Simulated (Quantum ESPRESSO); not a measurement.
Consider CuI (Marshite, F-43m).

```cif
data_structure
_symmetry_space_group_name_H-M 'P 1'
_symmetry_Int_Tables_number 1
_cell_length_a 4.2872
_cell_length_b 4.2872
_cell_length_c 4.2872
_cell_angle_alpha 60.000
_cell_angle_beta 60.000
_cell_angle_gamma 60.000
_cell_volume 55.72
loop_
_atom_site_label
_atom_site_type_symbol
_atom_site_fract_x
_atom_site_fract_y
_atom_site_fract_z
_atom_site_occupancy
I1 I 0.00000 0.00000 0.00000 1
Cu2 Cu 0.75000 0.75000 0.75000 1
```

Absorber: atom 2, with 4 I at 2.63 Å (tetrahedral, site symmetry -43m). Method: Quantum ESPRESSO XSpectra, PBEsol, full core hole (charged cell), 8-atom cell with 6.1 Å between holes, 3×3×3 k points, dipole transitions, Lorentzian half width 0.78 eV up to 4 eV, rising linearly to 1.75 eV at 25 eV (not a setting of the program: the run's 0.4 eV curve was folded afterwards with a further Lorentzian).

The database entry behind the starting cell differs from later determinations by our own check (about 0.15 % long (mineral sample)), so it need not match the best structure at ambient conditions.

**Question.** What does the Cu K edge look like?

Main maxima up to 30 eV above the zero (height): 4.5 eV (1.56), 10.4 eV (1.17), 14.6 eV (1.04), 23.3 eV (1.04) and 29.7 eV (1.33). A K edge sees empty p states on the absorber. The total-energy difference plus the lowest empty eigenvalue puts the zero at 9006.04 eV. One term is added: -29.93 eV, since the hole is spin-paired here and a spin-polarised one costs that much less in the free atom (computed apart). The photon energy is then 8976.11 eV. The tabulated edge of the element is 8979 eV. The functional and the charged cell's background leave an error in such absolute values: in the free atom PBEsol prices this hole 8.5 eV below PBE (computed apart), and PBE is itself good to a few eV.

The Cu K spectrum (energy from the lowest empty level; intensity scaled to a mean of 1 over the first 20 eV; folded afterwards to Lorentzian half width 0.78 eV up to 4 eV, rising linearly to 1.75 eV at 25 eV; the points at xe0, where the cut of filled states can leave a spike, are interpolated):

```
E (eV)  intensity
  -2.0       0.09
  -1.5       0.11
  -1.0       0.12
  -0.5       0.15
   0.0       0.19
   0.5       0.24
   1.0       0.34
   1.5       0.48
   2.0       0.67
   2.5       0.88
   3.0       1.14
   3.5       1.33
   4.0       1.47
   4.5       1.56
   5.0       1.38
   5.5       1.17
   6.0       1.13
   6.5       1.13
   7.0       1.03
   7.5       0.95
   8.0       0.97
   8.5       1.05
   9.0       1.07
   9.5       1.09
  10.0       1.15
  10.5       1.17
  11.0       1.16
  11.5       1.14
  12.0       1.11
  12.5       1.07
  13.0       1.02
  13.5       1.01
  14.0       1.03
  14.5       1.04
  15.0       1.04
  15.5       1.02
  16.0       0.98
  16.5       0.92
  17.0       0.88
  17.5       0.87
  18.0       0.90
  18.5       0.93
  19.0       0.95
  19.5       0.95
  20.0       0.97
  20.5       0.98
  21.0       0.99
  21.5       0.99
  22.0       0.99
  22.5       1.01
  23.0       1.04
  23.5       1.04
  24.0       1.03
  24.5       1.01
  25.0       0.99
  25.5       0.97
  26.0       0.96
  26.5       0.96
  27.0       0.98
  27.5       1.03
  28.0       1.10
  28.5       1.20
  29.0       1.28
  29.5       1.32
  30.0       1.32
  30.5       1.28
  31.0       1.22
  31.5       1.18
  32.0       1.15
```

The holes are only 6.1 Å apart, so the shape is probably not converged with cell size; no larger cell was run here. Lifetime broadening is put in by hand, and intensities beyond about 20 eV depend on it and on the partial waves. The structure is a published determination, not relaxed.

Run times and hardware (PBEsol, CuI, cutoff 60 Ry), all on 4 MPI ranks of Arm Neoverse V2, shared host:

| program | run | atoms | k-mesh | core hole | wall time |
| --- | --- | --- | --- | --- | --- |
| Quantum ESPRESSO's pw.x | SCF | 2 | 8×8×8 | – | 6.7 s |
| Quantum ESPRESSO's pw.x | SCF | 8 | 3×3×3 | FCH | 28 s |
| Quantum ESPRESSO's xspectra.x | absorption spectrum | 8 | 3×3×3 | FCH | 59 s |

Each time is that of one step. Some steps read the files of earlier runs, which need not all be listed here.

[Banner, clock and machine lines of the logs are left out without a mark of their own.]

[Logs are printed without paths, hosts, clocks, repeated set-up lines and the standing remarks that a program may print on its own settings, such as how far it seeks lower states.]

[Hosts, paths, dates, database ids (printed as entryN), source tags and the programs' standing remarks are cut or masked in the printed files.]

[Lists of maxima count a maximum above −3 eV only where it reaches 4 % of the highest in the window and stands out from its surroundings by 2 % of it (1.5 % where it reaches 55 %); shoulders and weaker maxima are passed over, and of the rest the first, up to two pre-edge ones and the few strongest are named.]

[This study's Quantum ESPRESSO runs used version 7.5.]
